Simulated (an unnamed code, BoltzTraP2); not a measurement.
## Strain and the band edges of ZnGaAsSe

What does a small strain do to the gap and valleys of ZnGaAsSe? The cell was relaxed beforehand at this level; its volume lies 7.6 % under that of the starting entry.

Method: DFT PBEsol+D3(BJ), scalar-relativistic, plane waves, PAW, in the unnamed code.

## 1. The starting structure

Symmetry: R3m, No. 160, trigonal system. The conventional cell has a = 3.949 Å, b = 3.949 Å, c = 19.430 Å, α = 90.00°, β = 90.00°, γ = 120.00°. Zn has 1 As at 2.40 Å and 3 Se at 2.44 Å nearest. Ga has 3 As at 2.41 Å and 1 Se at 2.45 Å nearest. As has 1 Zn at 2.40 Å and 3 Ga at 2.41 Å nearest. Se has 3 Zn at 2.44 Å and 1 Ga at 2.45 Å nearest. Farther neighbours and most contacts between anions are not listed.

## 2. Tighter thresholds

The runs that follow take small differences, which need a base closer to rest than an ordinary relaxation gives.

Input file input.yaml:

```yaml
crystal:
  lattice:
    - [1.9747255359, 1.1401084823, 6.476594542]
    - [-1.9747255359, 1.1401084823, 6.476594542]
    - [0.0, -2.280216477, 6.4765946278]
  atoms:
    - { symbol: Zn, position: [0.9981180133, 0.9981180133, 0.9981180133] }
    - { symbol: Ga, position: [0.5014677557, 0.5014677557, 0.5014677557] }
    - { symbol: As, position: [0.8747887442, 0.8747887442, 0.8747887442] }
    - { symbol: Se, position: [0.3756244868, 0.3756244868, 0.3756244868] }
kpoints:
  mp_grid: { grid: [12, 12, 12] }
hamiltonian:
  xc: pbesol
  dispersion: d3bj
scf:
  occupations: { method: fixed }
output:
  forces: true
  stress: true
  eigenvalues: true
relax:
  adjacent_minimum: "off"
  f_tol: 0.001
  max_steps: 60
  cell: { stress_tol: 0.01 }
```

The run is started by

```sh
> dft run input.yaml --threads 2 --pin off --max-ram 5120MiB --backend cpu --events-out ev --progress --plain --runs-dir out
```

Numbers of over 12 decimals in the logs are rounded to 6 here.

Output:

```text
[...]
cell:  # Å, volume = 87.4847 Å³
    - [1.974663, 1.140072, 6.476724]
    - [-1.974663, 1.140072, 6.476724]
    - [0, -2.280144, 6.476724]
  atoms:
    - { symbol: Zn, position: [0.998119, 0.998119, 0.998119] }
    - { symbol: Ga, position: [0.501465, 0.501465, 0.501465] }
    - { symbol: As, position: [0.874797, 0.874797, 0.874797] }
    - { symbol: Se, position: [0.375619, 0.375619, 0.375619] }
[key lines of the parts left out:]
SCF converged after 6 iterations
Free energy (F): -17264.423613 eV
Fermi energy:    7.962896 eV
P = ⅓ Tr σ = -0.0011 GPa (-0.011 kbar)
```

Wall time 29 s (2 threads of AMD EPYC 9R45, shared host); peak memory 0.8 GiB.

Little changed from the start: no atom moved by 0.005 Å and no cell edge by 0.1 %.

Numbers from this step:

```
free energy                         : -17264.4236 eV
pressure                            : -0.001087 GPa
energy per atom                     : -4316.1059 eV
volume per atom                     : 21.87 Å³
VBM k                               : 0, 0, 0
CBM k                               : 0, 0, 0
gap on the ground-state mesh        : 0.9102 eV
direct gap on the ground-state mesh : 0.9102 eV
```

## 3. Curvature at the band edges

The curvature is taken from levels at small steps around each extremum, in 13 directions and at two step lengths.

Input file input.yaml:

```yaml
crystal:
  lattice:
    - [1.9746630005, 1.1400723774, 6.4767236406]
    - [-1.9746630005, 1.1400723774, 6.4767236406]
    - [0.0, -2.2801442672, 6.4767237264]
  atoms:
    - { symbol: Zn, position: [0.9981185477, 0.9981185477, 0.9981185477] }
    - { symbol: Ga, position: [0.5014649277, 0.5014649277, 0.5014649277] }
    - { symbol: As, position: [0.8747969016, 0.8747969016, 0.8747969016] }
    - { symbol: Se, position: [0.375618623, 0.375618623, 0.375618623] }
kpoints:
  mp_grid: { grid: [12, 12, 12] }
hamiltonian:
  xc: pbesol
  dispersion: d3bj
scf:
  occupations: { method: gaussian, width: 0.01 }
  n_extra_bands: 10
output:
  eigenvalues: true
  eigenstates:
    kpoints:
      - [0.0, 0.0, 0.0]
      - [0.002514219, -0.002514219, 0.0]
      - [0.001451585, 0.001451585, -0.00290317]
      - [0.008246421, 0.008246421, 0.008246421]
      - [0.002804247, -0.000751396, -0.002052851]
      - [0.000751396, -0.002804247, 0.002052851]
      - [0.007608921, 0.004053279, 0.0058311]
      - [-0.004053279, -0.007608921, -0.0058311]
      [... 151 more points cut here ...]
checkpoint:
  read: start.run
  write: ck
  compress: false
  write_wavefunctions: false
  write_every: 100000
```

Output:

```text
Warning: checkpoint.read: basis.xc_grid differs: saved 2, current 1 (points along each axis for each point of the dense box; where the key is left out runs that use forces, runs that use the stress, dielectric runs by a finite field, finite-displacement phonons, runs of phonons.displacement_patterns under a GGA or a meta-GGA, phonons by method: dfpt, dielectric runs by the response, runs on support functions, runs on [...]
[...]
--- Band table (eV; the first three rows and the last of 189) ---
  k-point 0: bands = [... 24 lower, 6.6472, 7.8191, 7.9629, 7.9629, 8.8731, 9.6016, 12.3545, 12.3545, ... 6 higher]
  k-point 1: bands = [... 24 lower, 6.5630, 7.0376, 7.7103, 7.7869, 9.6233, 10.1267, 12.2078, 12.6239, ... 6 higher]
  k-point 2: bands = [... 24 lower, 5.8093, 6.3512, 7.3758, 7.3872, 10.4208, 10.8095, 12.0313, 13.0366, ... 6 higher]
  k-point 188: bands = [... 24 lower, 6.8385, 6.8385, 7.6254, 7.6254, 9.6300, 10.3937, 12.7651, 12.7651, ... 6 higher]
[key lines of the parts left out:]
SCF converged after 3 iterations
Free energy (F): -17264.423634 eV
Fermi energy:    8.418034 eV
```

Run time: 12 s. Hardware: 2 threads; peak memory 0.79 GiB.

This step gave:

* gap: 0.9102 eV
* least direct gap at the extrema: 0.9102 eV

Principal masses from central differences at 0.008 and 0.03 1/Å; none where several bands meet, where no mass tensor could be fitted or where the gap at the point is too small for a parabola. Band extrema:

```csv
band,point,k1,k2,k3,valleys in the zone,degeneracy,E - E_VBM (eV),direct gap there (eV),m1 (m_e),m2 (m_e),m3 (m_e),DOS mass of one valley (m_e),conductivity mass (m_e),non-parabolicity (1/eV)
conduction,Γ,0,0,0,1,1,0.9102,0.9102,0.0566,0.0566,0.0693,0.0606,0.0603,1.1
conduction,F,0,-0.5,-0.5,3,1,1.383,2.357,0.158,0.168,0.613,0.253,0.216,-
valence,Γ,0,0,0,1,2,0,0.9102,-,-,-,-,-,-
```

The refined gap is 0.910 eV, within a few meV of the value on the ground-state mesh.

## 4. Strained cell: uniform, +0.5 %

Uniform scaling of the cell gives the volume potentials and the stiffness against it.

The cell differs from the one that the last finished run ended in (a 6.866 → 6.901 Å, b 6.866 → 6.901 Å, c 6.866 → 6.901 Å).

Input file input.yaml:

```yaml
crystal:
  lattice:
    - [1.9845363155, 1.1457727393, 6.5091072588]
    - [-1.9845363155, 1.1457727393, 6.5091072588]
    - [0.0, -2.2915449886, 6.509107345]
  atoms:
    - { symbol: Zn, position: [0.9981185477, 0.9981185477, 0.9981185477] }
    - { symbol: Ga, position: [0.5014649277, 0.5014649277, 0.5014649277] }
    - { symbol: As, position: [0.8747969016, 0.8747969016, 0.8747969016] }
    - { symbol: Se, position: [0.375618623, 0.375618623, 0.375618623] }
kpoints:
  mp_grid: { grid: [6, 6, 6] }
hamiltonian:
  xc: pbesol
  dispersion: d3bj
scf:
  occupations: { method: gaussian, width: 0.01 }
  n_extra_bands: 8
output:
  forces: true
  stress: true
  eigenvalues: true
  eigenstates:
    kpoints:
      - [0.0, 0.0, 0.0]
      - [0.0, 0.5, 0.5]
      - [0.5, 0.0, 0.5]
      - [0.5, 0.5, 0.0]
      - [0.0, 0.0, 0.0]
  write_potential: true
  volumetric_format: npy
relax:
  adjacent_minimum: "off"
  f_tol: 0.002
  max_steps: 30
```

Output:

```text
[...]
--- Relaxed structure (2 steps of the walk, 2 accepted, 0 SCFs on fresh bases) ---
  F+E_penalty+E_count = -17264.40205857 eV   max|allowed force component| = 1.630e-3 eV/Å
  atoms:
    - { symbol: Zn, position: [0.998080, 0.998080, 0.998080] }
    - { symbol: Ga, position: [0.501507, 0.501507, 0.501507] }
    - { symbol: As, position: [0.874753, 0.874753, 0.874753] }
    - { symbol: Se, position: [0.375659, 0.375659, 0.375659] }
[key lines of the parts left out:]
SCF converged after 6 iterations
Free energy (F): -17264.402059 eV
Fermi energy:    8.165420 eV
P = ⅓ Tr σ = -1.0428 GPa (-10.428 kbar)
```

Elapsed: 3.5 s, on 2 threads; peak memory 0.51 GiB; 6.7 s of CPU time.

No atom moved by 0.005 Å in the relaxation.

From the run's Fermi level; bands 1 to 28 are filled. Levels at the listed points:

```csv
k1,k2,k3,band 26 (eV),band 27 (eV),band 28 (eV),band 29 (eV),band 30 (eV),band 31 (eV)
0,0,0,-0.5543,-0.4099,-0.4099,0.4098,1.196,3.975
0,0.5,0.5,-3.082,-1.544,-1.361,0.9513,1.489,2.171
0.5,0,0.5,-3.082,-1.544,-1.361,0.9513,1.489,2.171
0.5,0.5,0,-3.082,-1.544,-1.361,0.9513,1.489,2.171
0,0,0,-0.5543,-0.4099,-0.4099,0.4098,1.196,3.975
```

The pressure is -1.04 GPa.

## 5. Strained cell: uniform, -0.5 %

The opposite sign, so that central differences cancel the even orders.

The cell differs from the one that the last finished run ended in (a 6.901 → 6.832 Å, b 6.901 → 6.832 Å, c 6.901 → 6.832 Å).

Edit input.yaml of step 4 so:

```diff
@@ -2,5 +2,5 @@
   lattice:
-    - [1.9845363155, 1.1457727393, 6.5091072588]
-    - [-1.9845363155, 1.1457727393, 6.5091072588]
-    - [0.0, -2.2915449886, 6.509107345]
+    - [1.9647896855, 1.1343720155, 6.4443400224]
+    - [-1.9647896855, 1.1343720155, 6.4443400224]
+    - [0.0, -2.2687435459, 6.4443401078]
   atoms:
```

Output:

```text
[...]
Crystal: 4 atoms, lattice volume = 86.179 Å³
Basis set: ecut = 420 eV, 1701 PW (Γ), FFT grids on a1−a2, a2, −a2+a3, exchange–correlation on 54×96×54 points (8 copies of the dense FFT grid, shifted against one another)
Bands: 36, of which v1, the nominal top of the filled ones, is band 28 counted from 1 (27 counted from 0)
Symmetry: 6 space group operations
[...]
--- Relaxed structure (2 steps of the walk, 2 accepted, 0 SCFs on fresh bases) ---
  F+E_penalty+E_count = -17264.40190134 eV   max|allowed force component| = 1.584e-3 eV/Å
  atoms:
    - { symbol: Zn, position: [0.998130, 0.998130, 0.998130] }
    - { symbol: Ga, position: [0.501461, 0.501461, 0.501461] }
    - { symbol: As, position: [0.874805, 0.874805, 0.874805] }
    - { symbol: Se, position: [0.375603, 0.375603, 0.375603] }
[key lines of the parts left out:]
SCF converged after 4 iterations
Free energy (F): -17264.401901 eV
Fermi energy:    8.682368 eV
P = ⅓ Tr σ = 1.1233 GPa (11.233 kbar)
```

Run time: 3.4 s. Hardware: 2 threads; peak memory 0.5 GiB; 6.5 s of CPU time.

No atom moved by 0.005 Å in the relaxation.

From the run's Fermi level; bands 1 to 28 are filled. Levels at the listed points:

```csv
k1,k2,k3,band 26 (eV),band 27 (eV),band 28 (eV),band 29 (eV),band 30 (eV),band 31 (eV)
0,0,0,-0.6445,-0.4994,-0.4994,0.4993,1.166,3.893
0,0.5,0.5,-3.286,-1.68,-1.497,0.9017,1.344,2.077
0.5,0,0.5,-3.286,-1.68,-1.497,0.9017,1.344,2.077
0.5,0.5,0,-3.286,-1.68,-1.497,0.9017,1.344,2.077
0,0,0,-0.6445,-0.4994,-0.4994,0.4993,1.166,3.893
```

The pressure is 1.12 GPa.

## 6. Strained cell: along x, +0.5 %

A stretch along x gives the potentials and stresses for that axis.

Edit input.yaml of step 5 so:

```diff
@@ -2,5 +2,5 @@
   lattice:
-    - [1.9647896855, 1.1343720155, 6.4443400224]
-    - [-1.9647896855, 1.1343720155, 6.4443400224]
-    - [0.0, -2.2687435459, 6.4443401078]
+    - [1.9845363155, 1.1400723774, 6.4767236406]
+    - [-1.9845363155, 1.1400723774, 6.4767236406]
+    - [0.0, -2.2801442672, 6.4767237264]
   atoms:
```

Output:

```text
[...]
Crystal: 4 atoms, lattice volume = 87.922 Å³
Basis set: ecut = 420 eV, 1731 PW (Γ), FFT grids on a1−a2, a2, −a2+a3, exchange–correlation on 54×96×54 points (8 copies of the dense FFT grid, shifted against one another)
Bands: 36, of which v1, the nominal top of the filled ones, is band 28 counted from 1 (27 counted from 0)
Symmetry: 2 space group operations
[...]
--- Relaxed structure (3 steps of the walk, 3 accepted, 0 SCFs on fresh bases) ---
  F+E_penalty+E_count = -17264.40563049 eV   max|allowed force component| = 1.606e-3 eV/Å
  atoms:
    - { symbol: Zn, position: [0.997966, 0.997966, 0.998601] }
    - { symbol: Ga, position: [0.501204, 0.501204, 0.502236] }
    - { symbol: As, position: [0.874899, 0.874899, 0.874364] }
    - { symbol: Se, position: [0.375930, 0.375930, 0.374798] }
[key lines of the parts left out:]
SCF converged after 5 iterations
Free energy (F): -17264.405630 eV
Fermi energy:    8.340350 eV
P = ⅓ Tr σ = -0.3562 GPa (-3.562 kbar)
```

Wall time 10 s (2 threads); peak memory 0.58 GiB.

Hardly anything moved in the relaxation; the energy changed by under 0.2 meV an atom.

From the run's Fermi level; bands 1 to 28 are filled. Levels at the listed points:

```csv
k1,k2,k3,band 26 (eV),band 27 (eV),band 28 (eV),band 29 (eV),band 30 (eV),band 31 (eV)
0,0,0,-0.5754,-0.4685,-0.4327,0.4327,1.161,3.918
0,0.5,0.5,-3.149,-1.581,-1.399,0.948,1.442,2.147
0.5,0,0.5,-3.149,-1.581,-1.399,0.948,1.442,2.147
0.5,0.5,0,-3.192,-1.623,-1.402,0.9173,1.413,2.126
0,0,0,-0.5754,-0.4685,-0.4327,0.4327,1.161,3.918
```

## 7. Strained cell: along x, -0.5 %

The opposite sign, so that central differences cancel the even orders.

Edit input.yaml of step 6 so:

```diff
@@ -2,4 +2,4 @@
   lattice:
-    - [1.9845363155, 1.1400723774, 6.4767236406]
-    - [-1.9845363155, 1.1400723774, 6.4767236406]
+    - [1.9647896855, 1.1400723774, 6.4767236406]
+    - [-1.9647896855, 1.1400723774, 6.4767236406]
     - [0.0, -2.2801442672, 6.4767237264]
```

Output:

```text
[...]
Crystal: 4 atoms, lattice volume = 87.047 Å³
Basis set: ecut = 420 eV, 1723 PW (Γ), FFT grids on a1−a2, a2, −a2+a3, exchange–correlation on 54×96×54 points (8 copies of the dense FFT grid, shifted against one another)
Bands: 36, of which v1, the nominal top of the filled ones, is band 28 counted from 1 (27 counted from 0)
Symmetry: 2 space group operations
[...]
--- Relaxed structure (3 steps of the walk, 3 accepted, 0 SCFs on fresh bases) ---
  F+E_penalty+E_count = -17264.40541218 eV   max|allowed force component| = 6.853e-4 eV/Å
  atoms:
    - { symbol: Zn, position: [0.998258, 0.998258, 0.997577] }
    - { symbol: Ga, position: [0.501760, 0.501760, 0.500741] }
    - { symbol: As, position: [0.874665, 0.874665, 0.875207] }
    - { symbol: Se, position: [0.375316, 0.375316, 0.376475] }
[key lines of the parts left out:]
SCF converged after 5 iterations
Free energy (F): -17264.405412 eV
Fermi energy:    8.520855 eV
P = ⅓ Tr σ = 0.3666 GPa (3.666 kbar)
```

Run time: 9.4 s. Hardware: 2 threads; peak memory 0.58 GiB; 18 s of CPU time.

Hardly anything moved in the relaxation; the energy changed by under 0.2 meV an atom.

From the run's Fermi level; bands 1 to 28 are filled. Levels at the listed points:

```csv
k1,k2,k3,band 26 (eV),band 27 (eV),band 28 (eV),band 29 (eV),band 30 (eV),band 31 (eV)
0,0,0,-0.6408,-0.494,-0.4568,0.4568,1.183,3.899
0,0.5,0.5,-3.235,-1.659,-1.476,0.8886,1.374,2.084
0.5,0,0.5,-3.235,-1.659,-1.476,0.8886,1.374,2.084
0.5,0.5,0,-3.191,-1.617,-1.474,0.9153,1.404,2.108
0,0,0,-0.6408,-0.494,-0.4568,0.4568,1.183,3.899
```

## 8. Strained cell: along z, +0.5 %

A stretch along z gives the potentials and stresses for that axis.

The cell differs from the one that the last finished run ended in (a 6.864 → 6.897 Å, b 6.864 → 6.897 Å, c 6.866 → 6.897 Å).

Edit input.yaml of step 7 so:

```diff
@@ -2,5 +2,5 @@
   lattice:
-    - [1.9647896855, 1.1400723774, 6.4767236406]
-    - [-1.9647896855, 1.1400723774, 6.4767236406]
-    - [0.0, -2.2801442672, 6.4767237264]
+    - [1.9746630005, 1.1400723774, 6.5091072588]
+    - [-1.9746630005, 1.1400723774, 6.5091072588]
+    - [0.0, -2.2801442672, 6.509107345]
   atoms:
```

Output:

```text
[...]
Crystal: 4 atoms, lattice volume = 87.922 Å³
Basis set: ecut = 420 eV, 1737 PW (Γ), FFT grids on a1−a2, a2, −a2+a3, exchange–correlation on 54×96×54 points (8 copies of the dense FFT grid, shifted against one another)
Bands: 36, of which v1, the nominal top of the filled ones, is band 28 counted from 1 (27 counted from 0)
Symmetry: 6 space group operations
[...]
--- Relaxed structure (4 steps of the walk, 4 accepted, 0 SCFs on fresh bases) ---
  F+E_penalty+E_count = -17264.40527071 eV   max|allowed force component| = 1.976e-3 eV/Å
  atoms:
    - { symbol: Zn, position: [0.997939, 0.997939, 0.997939] }
    - { symbol: Ga, position: [0.501372, 0.501372, 0.501372] }
    - { symbol: As, position: [0.874882, 0.874882, 0.874882] }
    - { symbol: Se, position: [0.375806, 0.375806, 0.375806] }
[key lines of the parts left out:]
SCF converged after 4 iterations
Free energy (F): -17264.405271 eV
Fermi energy:    8.343457 eV
P = ⅓ Tr σ = -0.3544 GPa (-3.544 kbar)
```

Elapsed: 6.1 s, on 2 threads; peak memory 0.51 GiB; 12 s of CPU time.

(Continued in part 2 of 2.)

[Launcher and loader lines and one remark on files are left out of these logs.]

[Logs are printed without paths, hosts, clocks, repeated set-up lines and the standing remarks that a program may print on its own settings, such as how far it seeks lower states.]

[Hosts, paths, dates, database ids (printed as entryN), source tags and the programs' standing remarks are cut or masked in the printed files.]
